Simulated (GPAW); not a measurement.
# TiS2: what the settings do to the optical spectrum

How far do the settings move the optical read-outs of TiS2? The cell comes from an older database entry, whose edges can differ from later determinations, mostly by under a per cent.

Calculated with GPAW 26.7.0; DFT, PBE, plane-wave PAW (GPAW data sets), scalar-relativistic, RPA, optical limit.

The database entry behind the starting cell is an old determination (1949), so it need not match the best structure at ambient conditions.

**1. The structure**

The structure is trigonal, space group P-3m1 (No. 164). Conventional cell: a = 3.412 Å, b = 3.412 Å, c = 5.695 Å, α = 90.00°, β = 90.00°, γ = 120.00°. Ti has 6 S at 2.43 Å nearest. Nearest to S lie 3 Ti at 2.43 Å. Farther neighbours and most contacts between anions are not listed.

**2. Ground state**

First the ground state: is it a metal or has it a gap?

This step: DFT, PBE, plane-wave PAW (GPAW data sets), scalar-relativistic, ground state (GPAW 26.7.0).

File gs.py:

```python
from ase import Atoms
from ase.dft.bandgap import bandgap
from gpaw import GPAW, PW, FermiDirac

atoms = Atoms(['Ti', 'S', 'S'],
              cell=[[3.411999999993, 0.000000000000, 0.000000000000],
                    [-1.705999999996, 2.954878677706, 0.000000000000],
                    [0.000000000000, 0.000000000000, 5.695000000000]],
              scaled_positions=[[0.000000000000, 0.000000000000, 0.000000000000],
                                [0.666666666667, 0.333333333333, 0.750000000000],
                                [0.333333333333, 0.666666666667, 0.250000000000]],
              pbc=[True, True, True])
atoms.calc = GPAW(mode=PW(500), xc='PBE', kpts={'size': (8, 8, 4), 'gamma': True},
                  occupations=FermiDirac(0.05), maxiter=150, txt='gs.txt')
print('energy (eV)', atoms.get_potential_energy())
print('Fermi level (eV)', atoms.calc.get_fermi_level())
print('valence electrons', atoms.calc.get_number_of_electrons())
print('gap (eV)', bandgap(atoms.calc, output=None)[0])
print('direct gap (eV)', bandgap(atoms.calc, direct=True, output=None)[0])
atoms.calc.write('gs.gpw')
```

On the command line:

```console
OMP_NUM_THREADS=1 python gs.py
```

Numbers of over 12 decimals in the logs are rounded to 6 here.

The log of the run:

```text
__  _  _
 | _ |_)|_||  |
 |__||  | ||/\| - 26.7.0

Versions:
  Python: 3.12.14
  ASE:    3.29.0
  Numpy:  2.5.5
  Scipy:  1.18.1
  Libxc:  7.0.0

Input parameters:
  mode=PW(ecut=500.0),
  kpts=MonkhorstPack(size=(8, 8, 4), gamma=True),
  maxiter=150,
  occupations=Occupations(name='fermi-dirac', width=0.05, fixmagmom=False),
  xc=XC(name='PBE')

Diagonalizing LCAO Hamiltonian
Converting LCAO to pw mode

            S

[...]
| band index |      eig [eV] | occ [0-2] |
|          0 |       -51.788 |     2.000 |
|        ... |               |           |
|          2 |       -27.977 |     2.000 |
|          3 |       -27.977 |     2.000 |
[...]
|         17 |        11.911 |     0.000 |
|         18 |        12.723 |     0.000 |

No gap
No difference between direct/indirect transitions

--- standard output ---
energy (eV) -18.687610
Fermi level (eV) 5.867762
valence electrons 24.0
gap (eV) 0.0
direct gap (eV) 0.0
[key lines of the parts left out:]
Converged in 10 steps
Free energy:     -18.690534
dipole moment: (-5.455215, -9.448710, -18.210698)  # |e|*Ang
```

Run time: 19 s. Hardware: 1 thread of Arm Neoverse V1, shared host; peak memory 0.16 GiB.

This step gave:

```
energy       : -18.69 eV
Fermi energy : 5.868 eV
electrons    : 24
```

There are states at the Fermi level within the smearing, so the occupations stay smeared and the carriers get a Drude term.

**3. Bands for the response**

The response needs many more empty bands than the density does.

This step: DFT, PBE, plane-wave PAW (GPAW data sets), scalar-relativistic, bands at fixed density (GPAW 26.7.0).

File nscf.py:

```python
from ase.dft.bandgap import bandgap
from gpaw import GPAW, FermiDirac

calc = GPAW('gs.gpw').fixed_density(kpts={'size': (11, 11, 6), 'gamma': True}, nbands=47, convergence={'bands': 41},
                                    occupations=FermiDirac(0.05), txt='nscf.txt')
print('gap (eV)', bandgap(calc, output=None)[0])
print('direct gap (eV)', bandgap(calc, direct=True, output=None)[0])
print('top band over the Fermi level (eV)', min(calc.get_eigenvalues(kpt=k)[40] for k in range(len(calc.get_ibz_k_points()))) - calc.get_fermi_level())
calc.write('full.gpw', mode='all')
```

On the command line:

```console
OMP_NUM_THREADS=1 python nscf.py
```

The log of the run:

```text
Diagonalizing LCAO Hamiltonian
Converting LCAO to pw mode
convergence criteria:
- Maximum integral of absolute [eigenst]ate change: 4e-08 eV^2 / valence electron
maximum number of iterations: 150

SCF iterations
|iter     |      energy | eigst |  dens |
|iter:   1||             | +3.42 |       |
|iter:   2||             | +2.06 |       |
|iter:   3||             | +1.10 |       |
[...]
|iter:  11||             | -6.66 |       |
|iter:  12||             | -7.33 |       |
|iter:  13||             | -7.85c|       |
SCF steps: 13
  __  _  _
 | _ |_)|_||  |
 |__||  | ||/\| - 26.7.0

Versions:
  Python: 3.12.14
  ASE:    3.29.0
  Numpy:  2.5.5
  Scipy:  1.18.1
  Libxc:  7.0.0

Input parameters:
  mode=PW(ecut=500.0),
  convergence={'bands': 41},
  gpts=array([18, 18, 30]),
  kpts=MonkhorstPack(size=(11, 11, 6), gamma=True),
  maxiter=150,
  nbands=47,
  occupations=Occupations(name='fermi-dirac', width=0.05, fixmagmom=False),
  parallel={},
  xc=XC(name='PBE')

--- standard output ---
gap (eV) 0.0
direct gap (eV) 0.0
top band over the Fermi level (eV) 26.171076
```

It took 2.1 min on 1 thread; peak memory 0.27 GiB.

**4. Dielectric function, RPA**

Transitions between filled and empty bands, summed over the zone, give the optical response, so mesh, band count and broadening shape it.

The induced potential is part of this response.

This step: DFT, PBE, plane-wave PAW (GPAW data sets), scalar-relativistic, RPA, optical limit (GPAW 26.7.0).

File df.py:

```python
from gpaw.response.df import DielectricFunction

df = DielectricFunction('full.gpw', frequencies={'type': 'nonlinear', 'domega0': 0.03, 'omega2': 8},
                        ecut=60,
                        eta=0.1,
                        nbands=41,
                        rate=0.1,
                        txt='df.txt')
for direction in ['x', 'z']:
    df.get_dielectric_function(xc='RPA', direction=direction, filename=f'df_{direction}.csv')
```

On the command line:

```console
OMP_NUM_THREADS=1 python df.py
```

The log of the run:

```text
Using integrator: PointIntegrator
NonLinearFrequencyDescriptor(from 0.000 to 88.070 eV, 529 points)
Nonperiodic BCs:  [False False False]
Using integrator: PointIntegrator
NonLinearFrequencyDescriptor(from 0.000 to 88.070 eV, 529 points)
Nonperiodic BCs:  [False False False]
Using integrator: PointIntegrator

Calculating chi0 body with:
    Ground state adapter containing:
    Number of spins: 1
    Number of kpoints: 726
    Number of irreducible kpoints: 84
    Number of completely occupied states: 9
    Number of partially occupied states: 14

[...]
Integral kind: spectral function wings

Calculating drude chi0 with:
    Number of frequency points:529
    Plasma frequency decay rate: 0.1 eV

    Ground state adapter containing:
    Number of spins: 1
    Number of kpoints: 726
    Number of irreducible kpoints: 84
    Number of completely occupied states: 9
    Number of partially occupied states: 14

Symmetries of q_c:
    Direct symmetries (Uq -> q): 12
    Indirect symmetries (TUq -> q): 0
In total 12 allowed symmetries.

84 groups of equivalent kpoints. 88.429752% reduction.

Integral kind: intraband
Plasma frequency:
[[0.58+0.j 0.  -0.j 0.  +0.j]
 [0.  -0.j 0.58+0.j 0.  +0.j]
 [0.  +0.j 0.  -0.j 0.6 +0.j]]
```

Elapsed: 25 s, on 1 thread; peak memory 0.34 GiB.

The Im ε has structure finer than the step of the table below, so its rows give means over 0.5 eV, whole bins alone (the curve runs from 0.305 to 21.9 eV). Peaks (eV: height): E ∥ x 0.52: 17.4, 1.14: 20.3, 1.63: 23.9, 4.42: 10.3; E ∥ z 1.14: 6.71, 1.59: 6.24, 5.47: 4.26, 6.87: 3.62, 9.15: 6.21, 9.75: 6.35, 11.18: 3.45.

Sum at mesh points, not converged in k. Im ε against photon energy; means over each step:

```csv
photon energy (eV),E ∥ x,E ∥ z
1.0,13.9,4.93
1.5,20.7,5.26
2.0,13.6,3.46
2.5,8.15,2.91
3.0,7.07,2.44
3.5,8.92,3.18
4.0,9.30,3.55
4.5,9.67,3.45
5.0,7.72,3.45
5.5,5.66,4.03
6.0,4.70,3.55
6.5,3.03,2.99
7.0,1.71,3.33
7.5,1.56,2.92
8.0,2.09,3.04
8.5,2.36,4.63
9.0,3.53,5.80
9.5,3.75,5.60
10.0,4.02,4.64
10.5,3.13,3.34
11.0,2.42,3.01
11.5,2.37,2.94
12.0,2.17,2.40
12.5,2.01,2.34
13.0,1.72,2.17
13.5,1.75,2.05
14.0,1.83,2.07
14.5,1.56,2.04
15.0,1.35,1.67
15.5,1.04,1.54
16.0,0.952,1.29
16.5,0.911,1.02
17.0,0.887,0.937
17.5,0.847,0.918
18.0,0.921,0.848
18.5,0.904,1.03
19.0,0.802,0.976
19.5,0.632,0.748
20.0,0.600,0.683
20.5,0.521,0.543
21.0,0.494,0.468
21.5,0.478,0.381
```

**5. ALDA kernel**

ALDA on top of RPA lets exchange and correlation respond too.

This step: DFT, PBE, plane-wave PAW (GPAW data sets), scalar-relativistic, linear-response TDDFT with the ALDA kernel, optical limit (GPAW 26.7.0).

df.py: that of step 4 with these lines changed.

```diff
@@ -9,2 +9,2 @@
 for direction in ['x', 'z']:
-    df.get_dielectric_function(xc='RPA', direction=direction, filename=f'df_{direction}.csv')
+    df.get_dielectric_function(xc='ALDA', direction=direction, filename=f'df_{direction}.csv')
```

On the command line:

```console
OMP_NUM_THREADS=1 python df.py
```

The log of the run:

```text
Using integrator: PointIntegrator
NonLinearFrequencyDescriptor(from 0.000 to 88.070 eV, 529 points)
Nonperiodic BCs:  [False False False]
Using integrator: PointIntegrator
NonLinearFrequencyDescriptor(from 0.000 to 88.070 eV, 529 points)
Nonperiodic BCs:  [False False False]
Using integrator: PointIntegrator

Calculating chi0 body with:
    Ground state adapter containing:
    Number of spins: 1
    Number of kpoints: 726
    Number of irreducible kpoints: 84
    Number of completely occupied states: 9
    Number of partially occupied states: 14

[...]
Integral kind: spectral function wings

Calculating drude chi0 with:
    Number of frequency points:529
    Plasma frequency decay rate: 0.1 eV

    Ground state adapter containing:
    Number of spins: 1
    Number of kpoints: 726
    Number of irreducible kpoints: 84
    Number of completely occupied states: 9
    Number of partially occupied states: 14

Symmetries of q_c:
    Direct symmetries (Uq -> q): 12
    Indirect symmetries (TUq -> q): 0
In total 12 allowed symmetries.

84 groups of equivalent kpoints. 88.429752% reduction.

Integral kind: intraband
Plasma frequency:
[[0.58+0.j 0.  -0.j 0.  +0.j]
 [0.  -0.j 0.58+0.j 0.  +0.j]
 [0.  +0.j 0.  -0.j 0.6 +0.j]]
```

It took 30 s on 1 thread; peak memory 0.67 GiB.

The Im ε, E ∥ x has structure finer than the step of the table below, so its rows give means over 0.5 eV, whole bins alone (the curve runs from 0.305 to 21.9 eV). Peaks (eV: height): base run 0.52: 17.4, 1.14: 20.3, 1.63: 23.9, 4.42: 10.3; ALDA kernel 0.52: 17.5, 1.14: 20.7, 1.63: 24.2, 4.42: 10.9.

The runs together, line E ∥ x. Im ε, E ∥ x against photon energy; means over each step:

```csv
photon energy (eV),base run,ALDA kernel
1.0,13.9,14.1
1.5,20.7,21.1
2.0,13.6,13.3
2.5,8.15,7.85
3.0,7.07,7.29
3.5,8.92,9.42
4.0,9.30,10.00
4.5,9.67,10.2
5.0,7.72,7.69
5.5,5.66,5.54
6.0,4.70,4.60
6.5,3.03,3.01
7.0,1.71,1.72
7.5,1.56,1.60
8.0,2.09,2.16
8.5,2.36,2.52
9.0,3.53,3.82
9.5,3.75,3.99
10.0,4.02,4.14
10.5,3.13,3.14
11.0,2.42,2.50
11.5,2.37,2.50
12.0,2.17,2.31
12.5,2.01,2.14
13.0,1.72,1.83
13.5,1.75,1.91
14.0,1.83,1.98
14.5,1.56,1.64
15.0,1.35,1.39
15.5,1.04,1.11
16.0,0.952,1.05
16.5,0.911,0.997
17.0,0.887,0.931
17.5,0.847,0.878
18.0,0.921,0.924
18.5,0.904,0.846
19.0,0.802,0.685
19.5,0.632,0.549
20.0,0.600,0.518
20.5,0.521,0.441
21.0,0.494,0.423
21.5,0.478,0.397
```

**6. Summary of results**

What this shows: The carriers' damping of 0.1 eV is typed, not computed; it shapes the response at the lowest energies. The run has no spin polarisation; magnetic order or correlation, untested here, could change the spectrum. In this version of GPAW the matrix elements of the optical limit are incomplete, which can lower ε − 1 by up to a tenth where first-row anions or d states rule, and shift it by more in d metals. GPAW's carrier term has the form −ωp²/(ω + i·rate)², which damps like twice the rate and fails at low energy, so the curves leave the lowest energies out. In the base run the sum runs over mesh points 0.19 Å⁻¹ apart with no interpolation, so peaks are partly noise of the mesh, and the Drude plasma energy, a sum over the Fermi surface, isn't converged.

[Machine, clock and banner lines and Python warnings are left out of the logs.]

[Logs are printed without paths, hosts, clocks, repeated set-up lines and the standing remarks that a program may print on its own settings, such as how far it seeks lower states.]

[Hosts, paths, dates, database ids (printed as entryN), source tags and the programs' standing remarks are cut or masked in the printed files.]
